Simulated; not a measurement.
Entries from a set of simulations; values are calculated unless marked as measured.

### Sb2O3 (Pccn): relaxation for a chemical potential

Symmetry: Pccn, No. 56, orthorhombic system. Conventional cell: a = 4.934 Å, b = 12.339 Å, c = 5.402 Å, α = 90.00°, β = 90.00°, γ = 90.00°. Nearest to Sb lie 5 O at 2.01 to 2.55 Å. Nearest to O lie 4 Sb at 2.06 to 2.55 Å. O has 3 Sb at 2.01 to 2.45 Å nearest. Farther neighbours and most contacts between anions are not listed.

```
method                                                         : plane-wave PAW DFT, PBEsol; relaxation of a reference phase for chemical potentials; PAW set soft_1
program                                                        : unnamed code
settings                                                       : cutoff 420 eV, 6×3×5 k-mesh, smearing width 0.01 eV, PAW set soft 1
cost                                                           : 1 run, 2.6 min in all on 4 threads of Arm Neoverse V1, shared host (the runs of this entry)
formation energy from Sb (A7 rhombohedral) and O (O2 molecule) : -1.337 eV/atom
volume per atom, start and end                                 : 16.60 and 16.44 Å³
cell vectors at the end, lengths                               : 4.934, 12.339, 5.402 Å
```

The cell shrank by 1.0 % in volume. First to last step the energy falls by 0.035 eV, across changes of basis; the largest move, 0.050 Å, is that of O11 and 3 other atoms alike.

[Logs are printed without paths, hosts, clocks, repeated set-up lines and the standing remarks that a program may print on its own settings, such as how far it seeks lower states.]

[Hosts, paths, dates, database ids (printed as entryN), source tags and the programs' standing remarks are cut or masked in the printed files.]
